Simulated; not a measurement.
# Settings and their price: liquid (K,Li)2CO3 at 1000 K (114 atoms)

Density of this cell: 1.90 g/cm³. The cell holds 114 atoms: 19 C, 57 O, 14 K and 24 Li. Its edges and angles: a = 11.746 Å, b = 11.746 Å, c = 11.746 Å, α = 90.0°, β = 90.0°, γ = 90.0°. 14 K+, 24 Li+, 19 CO3 2- placed at random, at 1.9 g/cm³; overlaps pushed apart, then 10 ps at 1400 K with harmonic planar carbonate ions with charges +1 on C and -1 on O; Joung-Cheatham ions (J. Phys. Chem. B 112, 9020 (2008)); charges of ions scaled by 0.8. Snapshot after 20 ps at 1000 K and fixed volume. The starting density is a measured one.

Geometry: as built.

Reference run: Kohn-Sham DFT, PBE, PAW (set soft_2), plane waves, cutoff 420 eV, Γ point, fixed occupations.

| Property | Result |
| --- | --- |
| r.m.s. force component | 2.487 eV/Å |
| pressure | 6.356 GPa |
| gap (highest filled to lowest empty level) | 1.778 eV |
| SCF cycles | 10 |
| time | 13 s on 4 threads of Intel Xeon 6975P-C (Granite Rapids), shared host |

**Question.** The same geometry is run again with each of these changes. How far do the results move, and how long does each run take?
- functional HSE06
- functional r2SCAN (500 eV)
- accuracy high
- cutoff 300 eV

Differences are against the plane-wave reference (Kohn-Sham DFT, PBE, PAW (set soft_2), plane waves), whose r.m.s. force component is 2.49 eV/Å. Energies are set beside the reference only for runs with its functional, potentials and electron count. The program adds a Pulay correction for the finite basis to its stress, so pressure follows the cutoff otherwise than in a code without one. Times are for 4 threads of Intel Xeon 6975P-C (Granite Rapids), shared host. The reference's time includes ELF and grids, which some other runs skip.

| run | Δ force, r.m.s. (meV/Å) | share of r.m.s. force (%) | Δ energy (meV/atom) | Δ pressure (GPa) | Δ gap (eV) | cycles | time | host memory (GiB) |
| --- | --- | --- | --- | --- | --- | --- | --- | --- |
| reference | - | - | - | - | - | 10 | 13 s | 2.2 |
| functional HSE06 | 425 | 17.1 | - | -3.07 | 1.67 | 18 | 3.4 min | 5.5 |
| functional r2SCAN (500 eV) | 231 | 9.28 | - | -2.54 | 0.421 | 11 | 32 s | 4.7 |
| accuracy high | 0.018 | 7.0e-4 | 0 | 0 | -1.0e-4 | 13 | 14 s | 2.4 |
| cutoff 300 eV | 109 | 4.38 | 256 | 0.558 | -0.0074 | 10 | 8.4 s | 1.6 |

Among the changes of functional, dispersion, potentials or spin set against this reference, functional HSE06 moves the forces most, by 425 meV/Å r.m.s. (17 %). Among numerical settings the force difference runs from 0.018 meV/Å (accuracy high) to 109 meV/Å (cutoff 300 eV). The gap changes by +1.67 eV with HSE06. 

[Hosts, paths, dates, database ids (printed as entryN), source tags and the programs' standing remarks are cut or masked in the printed files.]
